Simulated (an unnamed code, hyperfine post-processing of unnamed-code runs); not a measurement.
# Hyperfine shifts in Li6CoO4 from spin-polarised DFT

Aim: the shifts that the unpaired electrons of Co give to the NMR lines of 7Li and 17O in Li6CoO4 at 330 K.

What was measured: Weiss constant -8 K, effective moment 4.1 μB, 7Li shift -232 ppm at 320 K and 7Li shift 885 ppm at 320 K, in “Simulation of NMR Fermi contact shifts for Lithium battery materials: the need of an efficient hybrid functional approach” (2012; arXiv:1204.1138), quoting earlier work.

Method: DFT, PBEsol+U, plane-wave PAW, default files (PAW set soft_2), collinear spin, scalar-relativistic, in the unnamed code.

Report form: the programs' logs are mostly left out.

### 1. The structure

The structure is tetragonal, space group P4_2/nmc (No. 137). The conventional cell has a = 6.474 Å, b = 6.474 Å, c = 4.607 Å, α = 90.00°, β = 90.00°, γ = 90.00°. Co has 4 O at 1.98 Å nearest. Nearest to O lie 6 Li at 1.88 to 2.08 Å and 1 Co at 1.98 Å. Li has 4 O at 1.95 to 2.08 Å nearest. Nearest to Li lie 4 O at 1.88 to 1.95 Å. Farther neighbours and most contacts between anions are not listed.

The cell is a computed entry of the Materials Project. The atoms were relaxed beforehand at this level of theory at fixed cell, with all moments parallel.

### 2. The ferromagnetic state

The hyperfine field is read from the state with all Co moments parallel, which stands for the saturated paramagnet. A Hubbard U holds the open shell closer to the ion than the plain functional does, which changes how much spin reaches the ligands.

Contents of input.yaml:

```yaml
crystal:
  lattice:
    - [6.4741603674, 0.0, 0.0]
    - [0.0, 6.4741603674, 0.0]
    - [0.0, 0.0, 4.6073351322]
  atoms:
    - { symbol: Co, position: [0.5, 0.5, 0.5], spin: 3.0 }
    - { symbol: Co, position: [0.0, 0.0, 0.0], spin: 3.0 }
    - { symbol: O, position: [0.2641253424, 0.0, 0.7854227733] }
    - { symbol: O, position: [0.0, 0.7358746576, 0.2145772267] }
    - { symbol: O, position: [0.5, 0.2358746576, 0.2854227733] }
    - { symbol: O, position: [0.7358746576, 0.0, 0.7854227733] }
    - { symbol: O, position: [0.7641253424, 0.5, 0.7145772267] }
    - { symbol: O, position: [0.0, 0.2641253424, 0.2145772267] }
    - { symbol: O, position: [0.2358746576, 0.5, 0.7145772267] }
    - { symbol: O, position: [0.5, 0.7641253424, 0.2854227733] }
    - { symbol: Li, position: [0.717937925, 0.717937925, 0.0] }
    - { symbol: Li, position: [0.782062075, 0.217937925, 0.5] }
    - { symbol: Li, position: [0.717937925, 0.282062075, 0.0] }
    - { symbol: Li, position: [0.217937925, 0.217937925, 0.5] }
    - { symbol: Li, position: [0.282062075, 0.282062075, 0.0] }
    - { symbol: Li, position: [0.217937925, 0.782062075, 0.5] }
    - { symbol: Li, position: [0.782062075, 0.782062075, 0.5] }
    - { symbol: Li, position: [0.282062075, 0.717937925, 0.0] }
    - { symbol: Li, position: [0.0, 0.5, 0.4519632484] }
    - { symbol: Li, position: [0.0, 0.5, 0.9519632484] }
    - { symbol: Li, position: [0.5, 0.0, 0.0480367516] }
    - { symbol: Li, position: [0.5, 0.0, 0.5480367516] }
magnetization:
  spin_polarized: true
kpoints:
  mp_grid: { grid: [3, 3, 5] }
scf:
  lower_state_search: "off"
  occupations: { method: fermi_dirac, width: 0.02 }
hamiltonian:
  xc: pbesol
  hubbard: [{ species: Co, l: d, u_eff: 3.3 }]
output:
  efg:
    contact_densities: true
    quadrupole_moments_barn: { Co: 0.42, O: -0.02558, Li: -0.0401 }
  forces: false
  write_density: true
  write_potential: true
  elf: true
  volumetric_format: npy
```

Started as:

```bash
> dft run input.yaml --threads 8 --pin off --max-ram 16384MiB --backend cpu --events-out ev --progress --plain --runs-dir out
```

The job ended after 11 s (8 threads of Intel Xeon at 2.80GHz (Skylake/Cascade Lake), shared host; peak memory 1.2 GiB; 59 s of CPU time).

The cell holds 6.00 μB on 2 Co, so S = 1.50. The contact field is B = (2μ₀/3) μB ρ_s, 7.769 T for 1 e/Å³, and A_iso = γB/(2πS) sums over all ions. The valence part leaves out the polarisation of the shells that the files keep in the core (H has none; for Li and Na most or all inner electrons count as valence):

| site | atom | atoms in cell | links to Co | field (T) | valence part (T) | A_iso (MHz) |
| --- | --- | --- | --- | --- | --- | --- |
| Li(1) | 11 | 8 | 3 Co through links of 79° (2) and 102° (2) | -0.0425 | -0.0415 | -0.469 |
| Li(2) | 19 | 4 | 4 Co through links of 112° (2) and 174° (2) | 0.302 | 0.303 | 3.33 |
| O | 3 | 8 | bonded to 1 Co at 1.98 Å | 2.33 | 3.27 | -8.99 |

Spin density in the ac plane at fractional y = 0.000, with atoms of Co and O and Li within 0.2 Å of it.

Values in units of 1e0 e/Å³, 7 rows by 16 columns, each cell a mean:
```
2.2 0.7 0.1 0.0 0.0 0.0 0.0 0.0 0.0 0.0 0.0 0.0 0.0 0.0 0.3 1.5
0.0 0.0 0.0 0.1 0.1 0.1 0.0 0.0 0.0 0.0 0.0 0.1 0.1 0.0 0.0 0.0
0.0 0.0 0.0 0.0 0.0 0.0 0.0 0.0 0.0 0.0 0.0 0.0 0.0 0.0 0.0 0.0
0.0 0.0 0.0 0.0 0.0 0.0 0.0 0.0 0.0 0.0 0.0 0.0 0.0 0.0 0.0 0.0
0.0 0.0 0.0 0.0 0.0 0.0 0.0 0.0 0.0 0.0 0.0 0.0 0.0 0.0 0.0 0.0
0.0 0.1 0.1 0.0 0.0 0.0 0.0 0.0 0.0 0.0 0.0 0.0 0.0 0.0 0.1 0.1
4.8 1.1 0.2 0.0 0.0 0.0 0.0 0.0 0.0 0.0 0.0 0.0 0.0 0.1 0.4 2.8
```
Columns run along a (6.5 Å), rows up along c (4.6 Å). Atoms in or near the plane, at fractional coordinates: Co at (0.00, 0.00), O at (0.26, 0.79), O at (0.74, 0.79), Li at (0.50, 0.05), Li at (0.50, 0.55).

### 3. One ion reversed at a time

Above the ordering point the moments are not free: their couplings set the Weiss constant, which scales every shift. Reversing one ion measures these couplings, and shows at once how much of each shift that ion sends.

input.yaml, as its differences from that of step 2:

```diff
@@ -6,4 +6,4 @@
   atoms:
-    - { symbol: Co, position: [0.5, 0.5, 0.5], spin: 3.0 }
-    - { symbol: Co, position: [0.0, 0.0, 0.0], spin: 3.0 }
+    - { symbol: Co, position: [0.5, 0.5, 0.5], spin: -2.4 }
+    - { symbol: Co, position: [0.0, 0.0, 0.0], spin: 2.4 }
     - { symbol: O, position: [0.2641253424, 0.0, 0.7854227733] }
@@ -43,5 +43 @@
   forces: false
-  write_density: true
-  write_potential: true
-  elf: true
-  volumetric_format: npy
```

The job ended after 13 s (8 threads; peak memory 1 GiB).

The parallel state has -17122.8655 eV at zero smearing. Each flip reverses one ion with all its periodic images. It gives an energy and, by half the change of the contact field, the share of that set of ions in each shift at 330 K (ppm; atoms of one site can get unlike shares):

| atom reversed | energy (eV) | change (meV) | Li(1) | Li(2) | O |
| --- | --- | --- | --- | --- | --- |
| Co1 | -17122.8659 | -0.5 | -71 / -70 | 126 / 876 | 81 / 7650 |

In mean-field theory Θ = ΔE (S + 1) / (6 S k_B): Θ = -2 K. Couplings between an ion and its own images are missing, and in this cell images lie no farther than 1.2 times the shortest distance between magnetic ions, so couplings that may matter are lost and this Θ is not relied on. The measured Θ = -8 K is used for the shifts.

### 4. Other levels of theory

Spin transfer to the ligands hangs on how far the functional delocalises the open shell, so other levels show how much the fields depend on it.

Contact fields (T) with all moments parallel; times on 8 threads of Intel Xeon at 2.80GHz (Skylake/Cascade Lake), shared host.

| level | moment (μB) | time | Li(1) | Li(2) | O |
| --- | --- | --- | --- | --- | --- |
| PBEsol +U Co 3.3 eV | 6.00 | 11 s | -0.0425 | 0.302 | 2.33 |
| PBEsol | 6.00 | 11 s | -0.0531 | 0.381 | 2.60 |

Not finished: PBEsol+U on JTH files (refused after 0.06 s).

### 5. Shifts at temperature

The shift is δ = B · g μB (S + 1) / (3 k_B (T − Θ)) with g = 2; at 330 K and Θ = -8 K one tesla gives 3312 ppm. The anisotropy is a sum over point dipoles on the Co ions, scaled alike; on atoms bound to Co, spin in their own p shell adds an anisotropy that this leaves out.

| site | nucleus | δ_iso (ppm) | reduced anisotropy (ppm) | asymmetry |
| --- | --- | --- | --- | --- |
| Li(1) | 7Li | -141 | 1120 | 0.78 |
| Li(2) | 7Li | 1000 | 505 | 0.63 |
| O | 17O | 7730 | 2180 | 0.07 |

The reduced anisotropy is δ_zz − δ_iso, with zz the principal value farthest from δ_iso.

7Li MAS at 11.7 T (193.6 MHz), 62.5 kHz, 330 K; contact and dipolar shift alone, no orbital or quadrupolar part; lines under 1.5 % of the strongest are left out. NMR lines, with heights relative to the strongest:

| position (ppm) | label | intensity |
| --- | --- | --- |
| -1431.9 | Li(1) -4 | 3.0 |
| -1109.1 | Li(1) -3 | 13 |
| -786.3 | Li(1) -2 | 35 |
| -463.5 | Li(1) -1 | 79 |
| -140.7 | Li(1) centre | 55 |
| 182.1 | Li(1) +1 | 55 |
| 355.6 | Li(2) -2 | 2.9 |
| 504.9 | Li(1) +2 | 37 |
| 678.4 | Li(2) -1 | 24 |
| 827.7 | Li(1) +3 | 17 |
| 1001.2 | Li(2) centre | 100 |
| 1150.5 | Li(1) +4 | 4.5 |
| 1324.0 | Li(2) +1 | 18 |
| 1646.8 | Li(2) +2 | 5.2 |

17O MAS at 11.7 T (67.6 MHz), 62.5 kHz, 330 K; contact and dipolar shift alone, no orbital or quadrupolar part; lines under 1.5 % of the strongest are left out. NMR lines, with heights relative to the strongest:

| position (ppm) | label | intensity |
| --- | --- | --- |
| 5883.6 | O -2 | 6.9 |
| 6808.7 | O -1 | 64 |
| 7733.9 | O centre | 100 |
| 8659.0 | O +1 | 30 |
| 9584.1 | O +2 | 20 |
| 10509.2 | O +3 | 3.1 |

### 6. Calculated and measured

| quantity | T (K) | measured | calculated |
| --- | --- | --- | --- |
| Weiss constant (K) | - | -8 | -1.5 |
| effective moment (μB, spin only) | - | 4.1 | 3.87 |
| 7Li shift of Li(1) (ppm) | 320 | -232 | -145 |
| 7Li shift of Li(2) (ppm) | 320 | 885 | 1030 |

Shifts are scaled to the temperature of each measurement with the measured Θ. Measured shifts also hold the orbital part, which is left out here. Where the paper names no sites, lines are matched to sites by their order.

### 7. What came out

* spin of Co: 1.50
* Weiss constant, mean field (rough, not used): -2 K
* 7Li contact shift at 330 K, Θ = -8 K: -141, 1000 ppm
* 17O contact shift at 330 K, Θ = -8 K: 7730 ppm

What this shows: At 330 K the Co moments shift 7Li on Li(1) by -141 ppm, 7Li on Li(2) by 1000 ppm and 17O on O by 7730 ppm, scaled with the measured Θ. The measured effective moment, which comes from the same fit as the measured Θ, would scale all shifts by 1.12 more. Verdict, on shifts over 150 ppm: 7Li is off by -37 % to +17 %. The calculated Θ is 6 K off the measured one, which scales the shifts. Over the levels shown that keep the moment, the field at Li(1) runs from -0.0531 T (PBEsol) to -0.0425 T (PBEsol +U Co 3.3 eV). 1 further run of this session (trial settings, or flips that did not finish) is not shown. The shift of Li(1) is negative: the spin density at the nucleus is opposite to the Co moments, the mark of spin polarisation outweighing delocalisation. All this holds only well above the ordering temperature and the strongest exchange, neither of which is computed. The orbital (chemical) shift and the pseudocontact shift from g anisotropy are not included. The moment is taken as spin only; Co in this state can carry an orbital part, which raises the real effective moment. For anions bound to the magnetic ion the point-dipole anisotropy lacks the spin in their own p orbitals, and their lines are broad and relax fast. On O total and valence fields differ by over a quarter of the total (by up to 0.40 times the total); that core part hangs on the functional and on the program's treatment of the cores, and where it exceeds the total neither size nor sign of the shift is settled. The dipole sum is for a spherical crystallite; bulk susceptibility, which broadens real lines, and quadrupolar couplings are left out.

[Logs are printed without paths, hosts, clocks, repeated set-up lines and the standing remarks that a program may print on its own settings, such as how far it seeks lower states.]

[Hosts, paths, dates, database ids (printed as entryN), source tags and the programs' standing remarks are cut or masked in the printed files.]
